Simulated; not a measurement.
# ZnH2O2 (model structure): what the settings do to the optical spectrum

Aim: to see which settings the spectrum of ZnH2O2 (model structure) depends on, and what each costs. The structure is a model built here, which may or may not match a known phase.

Program: an electronic-structure code. Level of theory: DFT, PBE, plane-wave PAW, default files, scalar-relativistic, independent-particle optical response without local fields. Results are calculated unless marked as measured.

This is a report of a sequence of runs, with most program output left out.

**1. Starting point**

The cell holds 5 atoms: 1 Zn, 2 O and 2 H. Cell: a = 3.310 Å, b = 3.310 Å, c = 31.651 Å, α = 90.0°, β = 90.0°, γ = 120.0°. All Cd replaced by Zn in a single layer of CdH2O2. Vacuum lies along c. The height across the vacuum is the one that the program set for its solve, not the one typed.

**2. Relaxation**

Spectra hang on bond lengths, so the cell is first brought to its minimum.

This step: DFT, PBE, plane-wave PAW, default files, scalar-relativistic, relaxation.

File input.yaml:

```yaml
crystal:
  lattice:
    - [3.30958687, 0.0, 0.0]
    - [-1.65479343, 2.8661863, 0.0]
    - [0.0, 0.0, 20.16976015]
  atoms:
    - { symbol: Zn, position: [0.33333333, 0.66666667, 0.5] }
    - { symbol: O, position: [0.0, 0.0, 0.55214656] }
    - { symbol: O, position: [0.66666667, 0.33333333, 0.44785344] }
    - { symbol: H, position: [0.0, 0.0, 0.59731143] }
    - { symbol: H, position: [0.66666667, 0.33333333, 0.40268857] }
  periodic: [true, true, false]
kpoints:
  mp_grid: { grid: [9, 9, 1] }
scf:
  occupations: { method: fermi_dirac, width: 0.05 }
hamiltonian:
  xc: pbe
  pseudopotentials: { kind: paw }
output:
  forces: true
  stress: true
relax:
  f_tol: 0.02
  max_steps: 50
  cell: {}
```

Command:

```
$ dft run input.yaml --threads 4 --pin off --max-ram 8192MiB --backend cpu --events-out ev --progress --plain --runs-dir out
```

Elapsed: 3.6 s, on 4 threads of AMD EPYC 9R45, shared host; peak memory 0.63 GiB.

With the open boundary the program solves in a cell lengthened to 31.7 Å along the normal; volumes below are of that cell.

Relaxation path:

```
step  energy less that of the first step (eV)  largest force component (eV/Å)  volume (Å³)
   1                                   0.0000                          3.7974       300.24
   2                                  -0.2088                          0.7931       295.12
   3                                  -0.2301                          0.0733       290.01
   4                                  -0.2321                          0.0202       288.33
   5                                  -0.2323                          0.0055       288.17
  6*                                  -0.2244                          0.0040       288.17
   7                                  -0.2252                          0.0009       287.37
  8*                                  -0.2246                          0.0010       287.37
```

Relaxation steps marked * repeat the geometry before them on a plane-wave basis chosen anew for their cell, so energy and pressure can jump there.

Forces are held to the 12 operations that the run works with; a distortion that breaks them can't arise in this run.

```
cell as run  before  after  change
      a (Å)   3.310  3.238  -2.2 %
      b (Å)   3.310  3.238  -2.2 %
```

The atoms that moved most (Å, along periodic axes as changes of fractional coordinates times the final cell, across vacuum about the mean position):

```
atom     dx     dy      dz  length
  H4  0.000  0.000   0.032   0.032
  H5  0.000  0.000  -0.032   0.032
  O3  0.000  0.000   0.024   0.024
  O2  0.000  0.000  -0.024   0.024
```

Final coordinates:

```xyz
5
Lattice="3.2379 0.0000 0.0000 -1.6189 2.8041 0.0000 0.0000 0.0000 31.6510" Properties=species:S:1:pos:R:3
Zn    0.0000    1.8694   10.0849
O     0.0000    0.0000   11.1126
O     1.6189    0.9347    9.0572
H     0.0000    0.0000   12.0797
H     1.6189    0.9347    8.0900
```

The relaxation ends with a largest force component of 0.0010 eV/Å.

**3. Spectrum**

The spectrum is a sum over vertical transitions between filled and empty bands at the fixed density, so many empty bands are needed.

This step: DFT, PBE, plane-wave PAW, default files, scalar-relativistic, independent-particle optical response without local fields.

File input.yaml:

```yaml
crystal:
  lattice:
    - [3.2378661932, -2.8e-09, 0.0]
    - [-1.6189330942, 2.8040743788, 0.0]
    - [0.0, 0.0, 18.99]
  atoms:
    - { symbol: Zn, position: [0.3333333333, 0.6666666667, 0.5] }
    - { symbol: O, position: [0.0, 0.0, 0.5541188449] }
    - { symbol: O, position: [0.6666666667, 0.3333333333, 0.4458811551] }
    - { symbol: H, position: [0.0, 0.0, 0.6050465996] }
    - { symbol: H, position: [0.6666666667, 0.3333333333, 0.3949534004] }
kpoints:
  mp_grid: { grid: [9, 9, 1] }
scf:
  occupations: { method: fixed }
hamiltonian:
  xc: pbe
  pseudopotentials: { kind: paw }
output:
  optics:
    e_range: [0, 20]
    de: 0.05
    sigma: 0.05
    nscf_kmesh: { grid: [15, 15, 1] }
    bands: { spectra_wanted_up_to: 20 }
```

Wall time 6.2 s (4 threads); peak memory 1.1 GiB; 23 s of CPU time.

This step gave:

- static polarisability along x: 0.9401 Å
- onset (0.5 % absorbance, or the direct gap if higher): 3.114 eV
- strongest absorbance peak: 14.24 eV
- peak absorbance: 12.01 %
- least direct gap on the mesh: 2.366 eV
- bands summed: 68
- spectra valid up to: 25.94 eV
- program's estimate of the k-sum error in Im epsilon: 0.05 %
- electrons in the f-sum: 10.67

The absorbance of the free sheet, E ∥ x or y has structure finer than the step of the table below, so its rows give means over 0.5 eV, whole bins alone (the curve runs from 0 to 20 eV). Peaks (eV: height): 9.25: 6.52, 10.85: 6.45, 14.25: 12.0, 14.90: 11.3, 16.75: 6.47, 18.50: 5.46, 19.35: 5.39.

Absorbance of the free sheet, E ∥ x or y against photon energy; means over each step:

```
photon energy (eV)  absorbance of the free sheet, E ∥ x or y (%)
               2.0                                             0
               2.5                                        0.0812
               3.0                                         0.399
               3.5                                          1.91
               4.0                                          1.56
               4.5                                          1.19
               5.0                                          1.32
               5.5                                          1.48
               6.0                                          1.71
               6.5                                          2.50
               7.0                                          2.97
               7.5                                          3.10
               8.0                                          3.52
               8.5                                          5.03
               9.0                                          5.93
               9.5                                          5.95
              10.0                                          5.62
              10.5                                          5.16
              11.0                                          5.88
              11.5                                          5.33
              12.0                                          4.88
              12.5                                          6.09
              13.0                                          6.24
              13.5                                          7.26
              14.0                                          8.67
              14.5                                          8.86
              15.0                                          7.96
              15.5                                          6.21
              16.0                                          5.65
              16.5                                          5.80
              17.0                                          5.33
              17.5                                          4.19
              18.0                                          4.76
              18.5                                          4.99
              19.0                                          4.21
              19.5                                          4.51
```

**4. Uniaxial strain, x +2.0 %**

How does the response follow a deformation of the cell?

input.yaml, as its differences from that of step 3:

```diff
@@ -2,4 +2,4 @@
   lattice:
-    - [3.2378661932, -2.8e-09, 0.0]
-    - [-1.6189330942, 2.8040743788, 0.0]
+    - [3.3026235171, -2.8e-09, 0.0]
+    - [-1.6513117561, 2.8040743788, 0.0]
     - [0.0, 0.0, 18.99]
@@ -23,3 +23,3 @@
     sigma: 0.05
-    nscf_kmesh: { grid: [15, 15, 1] }
+    nscf_kmesh: { grid: [14, 14, 1] }
     bands: { spectra_wanted_up_to: 20 }
```

Elapsed: 10 s, on 4 threads; peak memory 1.3 GiB.

Read-outs, printed or worked out from the files:

| Property | Result |
| --- | --- |
| static polarisability along x | 0.9447 Å |
| onset (0.5 % absorbance, or the direct gap if higher) | 3.230 eV |
| strongest absorbance peak | 14.26 eV |
| peak absorbance | 9.883 % |
| least direct gap on the mesh | 2.399 eV |
| bands summed | 69 |
| spectra valid up to | 25.86 eV |
| program's estimate of the k-sum error in Im epsilon | 0.2 % |
| electrons in the f-sum | 10.65 |

The atoms keep their fractional positions in the strained cell; they aren't relaxed.

The static polarisability goes from 0.940 to 0.945 Å, the least direct gap goes from 2.37 to 2.40 eV, the onset goes from 3.11 to 3.23 eV and the strongest peak hardly moves (14.24 to 14.26 eV), at 1.7 times the base run's time.

**5. Results**

```yaml
static_polarisability_along_x: 0.940 Å
onset_0p5_absorbance_or_the_direct_gap_if_higher: 3.11 eV
strongest_absorbance_peak: 14.2 eV
peak_absorbance: 12.0 %
```

The static polarisability changes by under 1 % in “uniaxial strain, x +2.0 %”. The absorbance passes 0.5 % only at 3.11 eV, 0.75 eV above the least direct gap: the lowest transitions are weak or forbidden for this polarisation, or few states take part. Excitons and phonon-assisted transitions are missing, and so are local fields; PBE gaps are as a rule too small, which pulls the onset down and the polarisability up. In the base run ε includes the program's bounded estimate of what the bands above those summed add. In the base run the cell is 19.0 Å high, and the in-plane polarisability is (ε − 1) times that height over 4π; a run in another cell uses its own height.

[Logs are printed without paths, hosts, clocks, repeated set-up lines and the standing remarks that a program may print on its own settings, such as how far it seeks lower states.]

[Hosts, paths, dates, database ids (printed as entryN), source tags and the programs' standing remarks are cut or masked in the printed files.]
